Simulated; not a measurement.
## CsHS (I4/m): G0W0 against the exchange fraction of its start

Wanted: the sensitivity of G0W0 for CsHS (I4/m) to the exact-exchange fraction.

Main program and level: unnamed code; G0W0 on a series of starts, plane waves, PAW.

### 1. The structure

The structure is tetragonal, space group I4/m (No. 87). The conventional cell has a = 8.310 Å, b = 8.310 Å, c = 9.163 Å, α = 90.00°, β = 90.00°, γ = 90.00°. Nearest to Cs lie 4 H at 3.22 Å and 8 S at 3.69 to 3.76 Å. Nearest to Cs lie 4 H at 3.25 Å and 8 S at 3.68 to 3.78 Å. H has 2 S at 1.35 to 2.73 Å and 2 H at 3.02 Å and 4 Cs at 3.22 to 3.25 Å nearest. Nearest to S lie 2 H at 1.35 to 2.73 Å and 8 Cs at 3.68 to 3.78 Å. Farther neighbours and most contacts between anions are not listed.

The cell and positions are those that the Materials Project relaxed with its own functionals (PBE, PBE+U or r2SCAN), kept fixed. Spin-orbit coupling is left out unless a step names it.

### 2. Start PBE

Now the one-shot GW correction: screening in the RPA, then the self-energy of the levels asked for. This step takes PAW set soft_1 files.

This step: G0W0 on PBE, plane waves, PAW; PAW set soft_1.

Input file input.yaml:

```yaml
crystal:
  lattice:
    - [-4.154961405, 4.154961405, 4.58144418]
    - [4.154961405, -4.154961405, 4.58144418]
    - [4.154961405, 4.154961405, -4.58144418]
  atoms:
    - { symbol: Cs, position: [0.25, 0.75, 0.5] }
    - { symbol: Cs, position: [0.26720894, 0.26720894, 0.0] }
    - { symbol: Cs, position: [0.73279106, 0.73279106, 0.0] }
    - { symbol: Cs, position: [0.75, 0.25, 0.5] }
    - { symbol: H, position: [0.08607895, 0.24183836, 0.3279173] }
    - { symbol: H, position: [0.24183836, 0.91392105, 0.15575941] }
    - { symbol: H, position: [0.75816164, 0.08607895, 0.84424059] }
    - { symbol: H, position: [0.91392105, 0.75816164, 0.6720827] }
    - { symbol: S, position: [0.24180129, 0.7513229, 0.99312419] }
    - { symbol: S, position: [0.2486771, 0.24180129, 0.49047839] }
    - { symbol: S, position: [0.7513229, 0.75819871, 0.50952161] }
    - { symbol: S, position: [0.75819871, 0.2486771, 0.00687581] }
kpoints:
  mp_grid: { grid: [2, 2, 2] }
hamiltonian:
  xc: pbe
  pseudopotentials: { kind: paw, paw: { folder: soft_1 } }
scf:
  occupations: { method: fixed }
gw:
  n_empty_bands: 1064
  ecut_chi: 130.0
  qp_bands: [v4, c4]
  qp_kpoints: band_edges
  screening: { model: contour_deformation }
```

The run is started by

```console
> dft run input.yaml --threads 2 --pin off --max-ram 92160MiB --backend cuda --events-out ev --progress --plain --runs-dir out --devices 1 --max-vram 13GiB
```

Numbers of over 12 decimals in the logs are rounded to 6 here.

The log of the run:

```text
GPUs: using 1 of 1 available (devices: 1).
Engine: dft, x86_64-unknown-linux-gnu
Pseudopotentials: kind: paw
Pseudopotential: Cs, paw, valence charge 9, recommended cutoff 420 eV (normal), soft_1/Cs.paw
Pseudopotential: H, paw, valence charge 1, recommended cutoff 420 eV (normal), soft_1/H.paw
Pseudopotential: S, paw, valence charge 6, recommended cutoff 420 eV (normal), soft_1/S.paw
Functional definition: PBE
  parameter kappa = 0.804
  parameter beta = 0.066725
  exchange = pbe_x(kappa = kappa, mu = beta*pi^2/3)
  correlation = pbe_c(beta = beta)
device memory: the entry about to start is reckoned to put 2.9 GiB on a device that reports 53.0 GiB free (of which the cap on the GPU budget leaves the run 13.0 GiB)
GPU FFT provider: cuFFT
GPU libraries: cuBLAS 13.8.2, cuFFT 12.4.0, cuSOLVER 12.3.4
Crystal: 12 atoms, lattice volume = 316.371 Å³
Basis set: ecut = 420 eV, 6211 PW (Γ)
Bands: 44, of which v1, the nominal top of the filled ones, is band 32 counted from 1 (31 counted from 0)
Symmetry: 8 space group operations
Space group: I4/m (ITA 87), of the structure as read, at distance tolerance 6.8e-5 Å
k-points: 4 of 8
Non-local potential: Cs, projectors of the file, l = 0: 3, l = 1: 2, l = 2: 2, l = 3: 2
Non-local potential: H, projectors of the file, l = 0: 2, l = 1: 1
Non-local potential: S, projectors of the file, l = 0: 2, l = 1: 2, l = 2: 1
PAW form: soft (Blöchl's): semilocal exchange-correlation on the pseudo side does not see the compensation charge
PAW one-centre angular grid: Cs, 194 points (default); XC on 64 Gauss nodes
PAW one-centre angular grid: H, 110 points (default); XC on 64 Gauss nodes
PAW one-centre angular grid: S, 110 points (default); XC on 64 Gauss nodes
Initial density: superposition of atomic densities (chi_scale 0.1, normalization cell, long waves kept (reshape's long-wave potential 0.00 eV rms))
Initial wavefunctions: pseudopotential atomic-orbital guess
GPU buffer pool allocated for 125000 grid points (all kernels)
GPU transforms: local potential and band sums: pruned to the plane-wave sphere, on 50×50×50
Functional: x = pbe(κ = 0.804, μ = 0.219515), c = pbe(β = 0.066725)
SCF iter   1: F=—  HF=-26365.072512 eV  |F-HF|=—  |Δ(HF+E_count)|=         —  Δρ=2.94e-2  dr2=1.93e0  ethr=3.10e-3  ⟨swp⟩=7.5  Hψ=793  notcnv=0  defer=36
preconditioner: auto → Resta (q_TF=auto, 2.090 Å⁻¹)  ε∞=3.0  [insulator: Δε(μ)=3.291 eV  Ē_g=10.968 eV  n_scr=50 (ndim 8)  ℏωp=15.6 eV  f_vac=0.001  ε∞_Penn≈3.0]
SCF iter   2: F=—  HF=-26364.758573 eV  |F-HF|=—  |Δ(HF+E_count)|=   3.14e-1  Δρ=1.48e-2  dr2=5.36e-1  ethr=3.02e-3  ⟨swp⟩=1.5  Hψ=210  notcnv=0  defer=32
SCF iter   3: F=—  HF=-26364.702856 eV  |F-HF|=—  |Δ(HF+E_count)|=   5.57e-2  Δρ=2.29e-3  dr2=1.57e-2  ethr=8.37e-4  ⟨swp⟩=4.0  Hψ=282  notcnv=0  defer=39
SCF iter   4: F=—  HF=-26364.710777 eV  |F-HF|=—  |Δ(HF+E_count)|=   7.92e-3  Δρ=5.98e-4  dr2=1.59e-3  ethr=2.46e-5  ⟨swp⟩=4.8  Hψ=361  notcnv=0  defer=41
SCF iter   5: F=—  HF=-26364.712719 eV  |F-HF|=—  |Δ(HF+E_count)|=   1.94e-3  Δρ=1.44e-4  dr2=7.58e-5  ethr=2.49e-6  ⟨swp⟩=3.2  Hψ=276  notcnv=0  defer=41
SCF iter   6: F=—  HF=-26364.712856 eV  |F-HF|=—  |Δ(HF+E_count)|=   1.37e-4  Δρ=2.81e-5  dr2=4.29e-6  ethr=1.18e-7  ⟨swp⟩=4.2  Hψ=304  notcnv=0  defer=40
SCF iter   7: F=—  HF=-26364.712863 eV  |F-HF|=—  |Δ(HF+E_count)|=   6.06e-6  Δρ=8.30e-6  dr2=3.29e-7  ethr=6.71e-9  ⟨swp⟩=2.0  Hψ=280  notcnv=0  defer=40
SCF iter   8: F=-26364.712863 eV  HF=-26364.712863 eV  |F-HF|=1.11e-8  |Δ(HF+E_count)|=   4.53e-7  Δρ=1.52e-6  dr2=9.43e-9  ethr=1.56e-10  ⟨swp⟩=19.8  Hψ=1235  notcnv=0
SCF 1 converged in 8 iterations: F = -26364.712863 eV  dr2 = 9.43e-9
[...]
device memory: the entry about to start is reckoned to put 3.6 GiB on a device that reports 52.4 GiB free (of which the cap on the GPU budget leaves the run 13.0 GiB)
NSCF: frozen V_eff on 4 k-points
[...]
device memory: the entry about to start is reckoned to put 6.5 GiB on a device that reports 52.4 GiB free (of which the cap on the GPU budget leaves the run 13.0 GiB)
NSCF: frozen V_eff on 4 k-points
G₀W₀ screening: q 1/4
[... further progress lines ...]
device memory: the entry about to start is reckoned to put 1.2 GiB on a device that reports 50.2 GiB free (of which the cap on the GPU budget leaves the run 13.0 GiB)
NSCF: frozen V_eff on 1 k-points
device memory: the entry about to start is reckoned to put 1.2 GiB on a device that reports 50.2 GiB free (of which the cap on the GPU budget leaves the run 13.0 GiB)
NSCF: frozen V_eff on 1 k-points
device memory: the entry about to start is reckoned to put 1.2 GiB on a device that reports 50.2 GiB free (of which the cap on the GPU budget leaves the run 13.0 GiB)
NSCF: frozen V_eff on 1 k-points
SCF converged after 8 iterations
Free energy (F): -26364.712863 eV
Harris-Foulkes:  -26364.712863 eV  (|F-HF|=1.11e-8)
Internal energy: -26364.712863 eV  (E = F + TS)
E sigma→0 (E₀):  -26364.712863 eV
Fermi energy:    3.611320 eV
--- Per-component energies (eV) ---
  E_band       = -242.582773
  E_kinetic    = 1054.929101
  E_local      = -1474.507710  (includes V_loc(G=0)·N_el)
  E_nonlocal   = 231.456428
  E_hartree    = 473.751587
  E_xc         = -1113.060930
  E_vxc        = -931.738628  (∫ρ·V_xc dr)
  E_paw        = -22677.976172  (= ΣΔE_a)
  E_vpaw       = -70.221329  (= ΣTr[D̂ρ^β])
  E_aug_tail   = -0.003852  (compensation charges beyond the density's cutoff)
  E_ewald      = -2859.301315
  E_smearing   = -0.000000  (= −TS)
  E_closure    = 0.000000  (closes the sum)
  Σ components = -26364.712863   (vs F -26364.712863, Δ=0.00e0)
--- Band table (eV) ---
  k-point 0: bands = [... 28 lower, 3.4396, 3.4419, 3.5313, 3.6113, 7.1070, 7.1743, 7.4008, 7.7356, ... 8 higher]
  k-point 1: bands = [... 28 lower, 3.0908, 3.1270, 3.4176, 3.4187, 8.4550, 8.4902, 8.8069, 8.8516, ... 8 higher]
  k-point 2: bands = [... 28 lower, 3.2602, 3.2813, 3.3152, 3.3359, 7.9923, 8.0211, 8.3839, 8.4494, ... 8 higher]
  k-point 3: bands = [... 28 lower, 3.0944, 3.0976, 3.2571, 3.2571, 8.2690, 8.4603, 8.5972, 8.6915, ... 8 higher]
--- G₀W₀: contour deformation, 6 samples at zero and on the imaginary axis and 1 off it, 8 q-points, 1064 empty bands' worth ---
  eigenvalues of the whole cell's RPA ε∞ on this k-mesh (on a slab, of 1 + 4πα/V) = 3.2788, 3.3852, 3.3852; static W/v taken at q = 0 is 0.298557
  bands read: the sum over 1096 bands ends inside a degenerate multiplet in 1 slot, whose members it reads at an even weight; the widest, k=3: bands 1096 to 1097 (counted from 1) at 1/2 each
  gw.qp_kpoints: band_edges: 4 of 4 stored k-points solved, in 1 pass; an edge of the gap read off the rows below is read off those points alone
    ik  band        ε_KS         Σx   Σc(E_QP)       V_xc       Z   E_QP_lin       E_QP  E_QP is
     0    29      3.4396   -17.6112     2.1373   -14.1639  0.7629     2.0985     2.1297  root
     0    30      3.4419   -17.5991     2.1255   -14.1672  0.7630     2.1046     2.1355  root
     0    31      3.5313   -17.7566     2.1518   -14.2758  0.7641     2.1706     2.2024  root
     0    32      3.6113   -17.6308     2.1575   -14.1456  0.7626     2.2521     2.2836  root
     0    33      7.1070    -4.8536    -3.4488    -8.9508  0.8208     7.7604     7.7554  root
     0    34      7.1743    -5.4224    -3.5954    -9.5677  0.8220     7.7277     7.7241  root
     0    35      7.4008    -4.3006    -3.4233    -8.2237  0.8296     7.9035     7.9006  root
     0    36      7.7356    -5.5258    -3.6115    -9.8358  0.8151     8.4400     8.4340  root
     1    29      3.0908   -16.9484     2.1548   -13.4696  0.7620     1.7328     1.7668  root
     1    30      3.1270   -17.0826     2.1525   -13.6077  0.7624     1.7711     1.8047  root
     1    31      3.4176   -17.3657     2.1598   -13.8687  0.7629     2.0475     2.0804  root
     1    32      3.4187   -17.3665     2.1609   -13.8685  0.7629     2.0487     2.0816  root
     1    33      8.4550    -5.2070    -3.5993    -9.4324  0.8151     9.0863     9.0810  root
     1    34      8.4902    -5.3529    -3.6765    -9.6760  0.8145     9.1425     9.1368  root
[...]
3    32      3.2571   -17.0206     2.1675   -13.5075  0.7622     1.8771     1.9115  root
     3    33      8.2690    -5.0445    -3.6354    -9.4351  0.8084     9.0319     9.0242  root
     3    34      8.4603    -4.3977    -3.7561    -8.8213  0.8230     9.1341     9.1279  root
     3    35      8.5972    -4.4046    -3.7507    -8.7951  0.8218     9.2427     9.2370  root
     3    36      8.6915    -4.2878    -3.7645    -8.6971  0.8218     9.3423     9.3364  root
```

Run time: 39 s. Hardware: 1 × NVIDIA H100 80GB HBM3 (shared by 6 runs) with 2 threads of AMD EPYC 7R13 (Zen 3), shared host; peak memory 2.3 GiB; 62 s of CPU time.

Reading the cycles: dr2 is the Hartree energy of the density residual (eV), the measure of convergence; HF is the Harris–Foulkes estimate of the energy, which meets the free energy F at convergence.

This step gave:

| Property | Result |
| --- | --- |
| bands summed | 1096 |
| RPA ε∞ on this mesh (eigenvalues) | 3.279, 3.385, 3.385 |
| plane waves in the screening matrix | 1041 |
| q-points in the mesh | 8 |
| G0W0 gap on the mesh | 5.440 eV |
| k of the valence top | 0, 0, 0 |
| k of the conduction bottom | 0, 0, 0 |
| starting gap on the mesh | 3.496 eV |
| Z at the valence top | 0.7626 |
| Z at the conduction bottom | 0.8220 |
| least direct G0W0 gap on the computed points | 5.440 eV |

The gap on the mesh goes from 3.50 eV to 5.44 eV, a correction of +1.94 eV, though a band edge has moved to another state.

### 3. Start PBE with 30 % exact exchange

The share of exact exchange in the start is moved, to follow start and result together. These starts are built on PBE, whatever the semilocal base run was.

This step: G0W0 on PBE with a share 0.3 of exact exchange, plane waves, PAW; PAW set soft_1.

input.yaml: that of step 2 with these lines changed.

```diff
@@ -21,3 +21,3 @@
 hamiltonian:
-  xc: pbe
+  xc: { exchange: pbe, correlation: pbe, exx: { coeff: 0.3 } }
   pseudopotentials: { kind: paw, paw: { folder: soft_1 } }
```

The log of the run:

```text
GPUs: using 1 of 1 available (devices: 1).
[...]
davidson cushion auto → on  (no smearing: the cushion is to keep the highest requested band from converging to the state above it; pin scf.eigensolver.cushion to override)
[...]
GPU FFT provider: cuFFT
GPU libraries: cuBLAS 13.8.2, cuFFT 12.4.0, cuSOLVER 12.3.4
Crystal: 12 atoms, lattice volume = 316.371 Å³
Basis set: ecut = 420 eV, 6211 PW (Γ)
Bands: 44, of which v1, the nominal top of the filled ones, is band 32 counted from 1 (31 counted from 0)
Symmetry: 8 space group operations
[...]
k-points: 4 of 8
[...]
GPU buffer pool allocated for 125000 grid points (all kernels)
[...]
SCF iter   1: F=—  HF=-26364.921999 eV  |F-HF|=—  |Δ(HF+E_count)|=         —  Δρ=2.94e-2  dr2=1.86e0  ethr=1.00e-1  ⟨swp⟩=7.2  Hψ=634  notcnv=0
[...]
0    29      2.0645   -17.6620     1.6171   -15.5589  0.8184     1.5764     1.5784  root
     0    30      2.0702   -17.6607     1.6102   -15.5665  0.8185     1.5842     1.5862  root
     0    31      2.1495   -17.7817     1.6177   -15.6704  0.8192     1.6539     1.6559  root
     0    32      2.2374   -17.6300     1.6252   -15.5042  0.8179     1.7346     1.7367  root
     0    33      7.9373    -4.5968    -3.0646    -7.8568  0.8633     8.1330     8.1327  root
     0    34      8.0164    -5.1621    -3.2200    -8.4942  0.8632     8.1286     8.1285  root
     0    35      8.1644    -4.1499    -3.0659    -7.3179  0.8689     8.2665     8.2664  root
     0    36      8.6103    -3.9436    -3.1363    -7.1734  0.8686     8.7039     8.7038  root
[...]
3    33      9.2151    -4.7391    -3.1892    -8.1588  0.8551     9.4460     9.4456  root
     3    34      9.3573    -4.2121    -3.3060    -7.6873  0.8643     9.5267     9.5265  root
     3    35      9.4878    -4.1761    -3.3027    -7.6247  0.8638     9.6338     9.6336  root
     3    36      9.5883    -4.0784    -3.3095    -7.5352  0.8637     9.7357     9.7356  root
[key lines of the parts left out:]
Free energy (F): -26387.998382 eV
Fermi energy:    2.237372 eV
```

Elapsed: 90 s, on 1 × NVIDIA H100 80GB HBM3 (shared by 6 runs) with 2 threads; peak memory 2.6 GiB; 1.8 min of CPU time.

This step gave:

```
bands summed                                 : 1096
RPA ε∞ on this mesh (eigenvalues)            : 2.591, 2.641, 2.641
plane waves in the screening matrix          : 1041
q-points in the mesh                         : 8
G0W0 gap on the mesh                         : 6.392 eV
k of the valence top                         : 0, 0, 0
k of the conduction bottom                   : 0, 0, 0
starting gap on the mesh                     : 5.700 eV
Z at the valence top                         : 0.8179
Z at the conduction bottom                   : 0.8632
least direct G0W0 gap on the computed points : 6.392 eV
```

Against the run with 2×2×2 mesh, 1064 empty bands, screening to 130 eV, PAW set soft_1 files on PBE, the gap moves by +0.95 eV, while the start moved by +2.20 eV.

### 4. Start PBE with 35 % exact exchange

This step: G0W0 on PBE with a share 0.35 of exact exchange, plane waves, PAW; PAW set soft_1.

input.yaml: that of step 3 with these lines changed.

```diff
@@ -21,3 +21,3 @@
 hamiltonian:
-  xc: { exchange: pbe, correlation: pbe, exx: { coeff: 0.3 } }
+  xc: { exchange: pbe, correlation: pbe, exx: { coeff: 0.35 } }
   pseudopotentials: { kind: paw, paw: { folder: soft_1 } }
```

The log of the run:

```text
GPUs: using 1 of 1 available (devices: 1).
[...]
GPU FFT provider: cuFFT
GPU libraries: cuBLAS 13.8.2, cuFFT 12.4.0, cuSOLVER 12.3.4
Crystal: 12 atoms, lattice volume = 316.371 Å³
Basis set: ecut = 420 eV, 6211 PW (Γ)
Bands: 44, of which v1, the nominal top of the filled ones, is band 32 counted from 1 (31 counted from 0)
Symmetry: 8 space group operations
[...]
k-points: 4 of 8
[...]
0    35      8.2926    -4.1385    -3.0169    -7.1831  0.8740     8.3203     8.3203  root
     0    36      8.7422    -3.9178    -3.0817    -7.0154  0.8736     8.7581     8.7581  root
[...]
3    33      9.3709    -4.6936    -3.1276    -7.9571  0.8610     9.5069     9.5068  root
     3    34      9.5062    -4.1831    -3.2428    -7.5032  0.8696     9.5834     9.5833  root
     3    35      9.6353    -4.1413    -3.2398    -7.4363  0.8691     9.6905     9.6905  root
     3    36      9.7367    -4.0457    -3.2457    -7.3472  0.8690     9.7925     9.7925  root
[key lines of the parts left out:]
Free energy (F): -26391.914633 eV
Fermi energy:    2.002950 eV
```

Run time: 86 s. Hardware: 1 × NVIDIA H100 80GB HBM3 (shared by 6 runs) with 2 threads; peak memory 2.4 GiB; 1.7 min of CPU time.

This step gave:

```
bands summed                                 : 1096
RPA ε∞ on this mesh (eigenvalues)            : 2.516, 2.562, 2.562
plane waves in the screening matrix          : 1041
G0W0 gap on the mesh                         : 6.522 eV
k of the valence top                         : 0, 0, 0
k of the conduction bottom                   : 0, 0, 0
starting gap on the mesh                     : 6.073 eV
least direct G0W0 gap on the computed points : 6.522 eV
```

Against the run with 2×2×2 mesh, 1064 empty bands, screening to 130 eV, PAW set soft_1 files on PBE with 30 % exact exchange, the gap moves by +0.13 eV, while the start moved by +0.37 eV.

### 5. Start PBE with 50 % exact exchange

This step: G0W0 on PBE with a share 0.5 of exact exchange, plane waves, PAW; PAW set soft_1.

input.yaml: that of step 4 with these lines changed.

```diff
@@ -21,3 +21,3 @@
 hamiltonian:
-  xc: { exchange: pbe, correlation: pbe, exx: { coeff: 0.35 } }
+  xc: { exchange: pbe, correlation: pbe, exx: { coeff: 0.5 } }
   pseudopotentials: { kind: paw, paw: { folder: soft_1 } }
```

The log of the run:

```text
GPUs: using 1 of 1 available (devices: 1).
[...]
GPU FFT provider: cuFFT
GPU libraries: cuBLAS 13.8.2, cuFFT 12.4.0, cuSOLVER 12.3.4
Crystal: 12 atoms, lattice volume = 316.371 Å³
Basis set: ecut = 420 eV, 6211 PW (Γ)
Bands: 44, of which v1, the nominal top of the filled ones, is band 32 counted from 1 (31 counted from 0)
Symmetry: 8 space group operations
[...]
k-points: 4 of 8
[...]
0    35      8.6796    -4.1648    -2.8912    -6.8486  0.8871     8.4725     8.4723  root
     0    36      9.1379    -3.8431    -2.9298    -6.5465  0.8869     8.9118     8.9115  root
[...]
3    33      9.8352    -4.5649    -2.9593    -7.3682  0.8765     9.6793     9.6791  root
     3    34      9.9513    -4.0990    -3.0689    -6.9584  0.8834     9.7420     9.7417  root
     3    35     10.0760    -4.0414    -3.0667    -6.8814  0.8831     9.8495     9.8492  root
     3    36     10.1802    -3.9507    -3.0704    -6.7924  0.8831     9.9517     9.9514  root
[key lines of the parts left out:]
Free energy (F): -26403.718238 eV
Fermi energy:    1.291801 eV
```

It took 92 s on 1 × NVIDIA H100 80GB HBM3 (shared by 6 runs) with 2 threads; peak memory 2.4 GiB.

This step gave:

| Property | Result |
| --- | --- |
| bands summed | 1096 |
| RPA ε∞ on this mesh (eigenvalues) | 2.329, 2.365, 2.365 |
| plane waves in the screening matrix | 1041 |
| G0W0 gap on the mesh | 6.866 eV |
| k of the valence top | 0, 0, 0 |
| k of the conduction bottom | 0, 0, 0 |
| starting gap on the mesh | 7.198 eV |
| least direct G0W0 gap on the computed points | 6.866 eV |

Against the run with 2×2×2 mesh, 1064 empty bands, screening to 130 eV, PAW set soft_1 files on PBE with 35 % exact exchange, the gap moves by +0.34 eV, while the start moved by +1.13 eV.

(Part 1 of 2 ends here.)

[Paths, hosts, dates, memory and timing lines, banners, echoed tables and standing remarks are left out of the program output.]

[Logs are printed without paths, hosts, clocks, repeated set-up lines and the standing remarks that a program may print on its own settings, such as how far it seeks lower states.]

[Runs of the session that timed out or met a known fault of the program may be left out.]

[Cells called generated may have been cut or substituted from an entry of the Crystallography Open Database or the Materials Project.]

[Hosts, paths, dates, database ids (printed as entryN), source tags and the programs' standing remarks are cut or masked in the printed files.]
